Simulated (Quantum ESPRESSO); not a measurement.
## C (Diamond): electronic free energy of the static lattice less the lowest against volume, fitted and tested on a withheld row

System: C (Diamond), 2 C in the cell, space group Fd-3m. From the study “C (Diamond): phonon deformation potentials, worked out”.

Method: DFT LDA, scalar-relativistic, plane waves, PseudoDojo norm-conserving pseudopotentials (Quantum ESPRESSO 7.5). Settings shared by all rows: cutoff 90 Ry, 12×12×12 k-mesh, fixed occupations, SCF threshold 1.00e-12 Ry.

Each row is one run; the cell is scaled evenly and the fractional positions agree within 0.0002.

The table, with one value held back (times on 4 MPI ranks of Arm Neoverse V2, shared host):

```csv
volume (Å³/atom),electronic free energy of the static lattice less the lowest (meV/atom),time
5.2014,31.81,2.2 s
5.3674,?,2.3 s
5.5334,0.00,2.3 s
5.6994,6.90,2.2 s
5.8654,26.40,2.3 s
```

**Question.** What electronic free energy of the static lattice less the lowest should the row at volume = 5.3674 Å³/atom hold? Fit a suitable law to the other rows.

**Law.** Energy against volume follows the Birch–Murnaghan form, which is a polynomial in the Eulerian strain: second order (which fixes B′ at 4), a parabola in t = (V/5.5334)^(−2/3) − 1. In symbols, E = c0 + c1 t + c2 t², with electronic free energy of the static lattice less the lowest in meV/atom.

**Fit.** Least squares on 4 rows gives c0 = -0.030567, c1 = -4.7786 and c2 = 18070.1.

```csv
volume (Å³/atom),t,computed,fit,computed − fit
5.2014,0.042112,31.81,31.815,-0.005
5.5334,0,0.00,-0.031,0.031
5.6994,-0.019513,6.90,6.943,-0.043
5.8654,-0.038101,26.40,26.383,0.017
```

The slope vanishes at t = 1.32e-4, so the minimum lies at V = 5.5334 × (1 + t)^(−3/2) = 5.532 Å³/atom. There B = V d²E/dV² = (4/9)(1 + t)² (d²E/dt²) / V = 465 GPa.

**Prediction.** At volume = 5.3674 Å³/atom, t = 0.020513, so the law predicts 7.475 meV/atom. The computed value is 7.58 meV/atom, 0.105 above the prediction. The row lies between fitted rows, so this is an interpolation.

[Host names and launcher messages were left out of these logs when they were recorded.]

[Logs are printed without paths, hosts, clocks, repeated set-up lines and the standing remarks that a program may print on its own settings, such as how far it seeks lower states.]

[Hosts, paths, dates, database ids (printed as entryN), source tags and the programs' standing remarks are cut or masked in the printed files.]
